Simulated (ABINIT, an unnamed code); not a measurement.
## A GW run on CuCl (R3m) in ABINIT, with inputs changed

What do changed inputs do to GW on CuCl (R3m)?

Method: LDA and many-body steps on it, plane waves, in ABINIT 10.8.3.

This is a report of a sequence of runs, with most program output left out.

In doubt: a PseudoDojo file used here is known to give poor structures and forces, which bears on pressures, cells, forces and phonons.

### Step 1. The structure

Symmetry: R3m, No. 160, trigonal system. Conventional cell: a = 3.834 Å, b = 3.834 Å, c = 9.206 Å, α = 90.00°, β = 90.00°, γ = 120.00°. Nearest to Cu lie 4 Cl at 2.32 to 2.38 Å. Nearest to Cl lie 4 Cu at 2.32 to 2.38 Å. Farther neighbours and most contacts between anions are not listed.

As a file:

```cif
data_structure
_symmetry_space_group_name_H-M 'R3m:H'
_symmetry_Int_Tables_number 160
_cell_length_a 3.8343
_cell_length_b 3.8343
_cell_length_c 9.2057
_cell_angle_alpha 90.000
_cell_angle_beta 90.000
_cell_angle_gamma 120.000
_cell_volume 117.21
loop_
_atom_site_label
_atom_site_type_symbol
_atom_site_symmetry_multiplicity
_atom_site_Wyckoff_symbol
_atom_site_fract_x
_atom_site_fract_y
_atom_site_fract_z
_atom_site_occupancy
Cu1 Cu 3 a 0.33333 0.66667 0.65396 1
Cl1 Cl 3 a 0.33333 0.66667 0.91237 1
```

The cell and positions are those that the Materials Project relaxed with its own functionals (PBE, PBE+U or r2SCAN), kept fixed. This is not the form that CuCl usually takes at ambient conditions.

### Step 2. Screening, 4×4×4 mesh, 49 bands, screening to 114.3 eV

This step: ABINIT 10.8.3; RPA screening on LDA, plane waves, norm-conserving pseudopotentials.

The RPA dielectric matrix is built and inverted for each q.

File run.abi:

```
acell 3*1.0 Angstrom
rprim 
  1.917158992637 1.106872260478 3.068559507900
  -1.917158992637 1.106872260478 3.068559507900
  -0.000000000000 -2.213744520957 3.068559507900
ntypat 2
znucl 29 17
natom 2
typat 1 2
xred 
  0.987294000000 0.987294000000 0.987294000000
  0.245706000000 0.245706000000 0.245706000000
pp_dirpath "pseudos"
pseudos "Cu.upf, Cl.upf"
ecut 38
ngkpt 4 4 4
nshiftk 1
shiftk 0 0 0
kptopt 1
chksymbreak 0
istwfk *1
occopt 1
irdwfk 1
optdriver 3
nband 49
ecuteps 4.2
inclvkb 2
awtr 1
symchi 1
indata_prefix "in"
outdata_prefix "out"
tmpdata_prefix "tmp"
```

Launch:

```
$ OMP_NUM_THREADS=1 mpirun -n 4 abinit run.abi > log
```

The job ended after 20 s (4 MPI ranks of Arm Neoverse V1, shared host; peak memory 0.68 GiB; 81 s of CPU time).

Numbers from this step:

| Item | Value |
| --- | --- |
| ε∞ with local fields, on this mesh, along the program's q direction | 23.79 |
| the same without local fields | 24.33 |
| plasma frequency | 30.29 eV |
| plane waves in the screening matrix | 113 |

Local fields lower ε∞ by 2 %. On a Γ-centred mesh this coarse the value itself is usually too large, while a short band sum pulls it down.

### Step 3. Base

The self-energy is evaluated for the states that the input lists, and the levels follow from it, in one-shot runs by the linearised quasiparticle equation.

This step: G0W0 on LDA, plane waves, norm-conserving pseudopotentials.

run.abi: that of step 2 with these lines changed.

```diff
@@ -23,8 +23,15 @@
 irdwfk 1
-optdriver 3
+optdriver 4
 nband 49
+gwcalctyp 0
+ecutsigx 38
+symsigma 1
+nkptgw 1
+kptgw 
+  0.0000000000 0.0000000000 0.0000000000
+bdgw 
+  12 16
 ecuteps 4.2
-inclvkb 2
-awtr 1
-symchi 1
+irdscr 1
+ppmodel 1
 indata_prefix "in"
```

It took 3.3 s on 4 MPI ranks; peak memory 0.51 GiB.

This step gave:

| Item | Value |
| --- | --- |
| G0W0 gap on the points computed | 1.538 eV |
| starting gap on the mesh | 0.3953 eV |
| k of the valence top | 0, 0, 0 |
| k of the conduction bottom | 0, 0, 0 |
| Z at the valence top | 0.739 |
| Z at the conduction bottom | 0.808 |
| least direct G0W0 gap on the computed points | 1.538 eV |

The gap on the mesh goes from 0.40 eV to 1.54 eV, a correction of +1.14 eV.

### Step 4. Contour deformation on a plasmon-pole file

run.abi: that of step 3 with these lines changed.

```diff
@@ -25,3 +25,3 @@
 nband 49
-gwcalctyp 0
+gwcalctyp 2
 ecutsigx 38
@@ -35,3 +35,2 @@
 irdscr 1
-ppmodel 1
 indata_prefix "in"
```

The job ended after 2.5 s (4 MPI ranks; peak memory 0.16 GiB).

The run stopped with an error after 2.5 s.

The fault put into this input: contour deformation on a plasmon-pole file.

### Step 5. Side by side

Times are wall times on 4 MPI ranks of Arm Neoverse V1, shared host, good to a factor of about two. A run's time includes the screening step that it read.

| run | mesh | bands | screening cutoff (eV) | DFT gap (eV) | gap on the mesh (eV) | direct (eV) | ε∞ used | time |
| --- | --- | --- | --- | --- | --- | --- | --- | --- |
| base | 4×4×4 | 49 | 114.3 | 0.395 | 1.538 | 1.538 | 23.79 | 24 s |

### Step 6. What came out

```yaml
base: 1.538 eV
known_limits: not at the basis limit; d shell near the gap, gap tends to lie low; coarse k mesh
```

**Reading.** Bands and cutoff are finite, so the gap is not at the basis limit. The miss can reach some tenths of an eV and take either sign; the mesh is an error of its own. In the G0W0 run levels were corrected at 1 k point alone, so a gap called «on the mesh» is the least over those, and an edge elsewhere would be missed. The 4×4×4 mesh is coarse for this cell, which bears on the long-range parts of exchange and screening. A d shell, filled or nearly so, lies near the gap. One-shot GW converges very slowly in bands there, not always from below, and on a semilocal start the gap tends to come out low; starts rich in exact exchange can overshoot instead.

[Paths, hosts, dates, memory and timing lines, banners, echoed tables and standing remarks are left out of the program output.]

[Logs are printed without paths, hosts, clocks, repeated set-up lines and the standing remarks that a program may print on its own settings, such as how far it seeks lower states.]

[Runs of the session that timed out or met a known fault of the program may be left out.]

[Hosts, paths, dates, database ids (printed as entryN), source tags and the programs' standing remarks are cut or masked in the printed files.]

[G0W0 gaps are taken among the corrected bands and points alone; a level outside them can change the order at an edge.]

[Where the unnamed code stands beside ABINIT at settings called matched, ABINIT's density can come from a denser mesh and the files from another edition; pairs whose starting gaps differed by over 0.03 eV were left out, so agreement reads better than it is.]
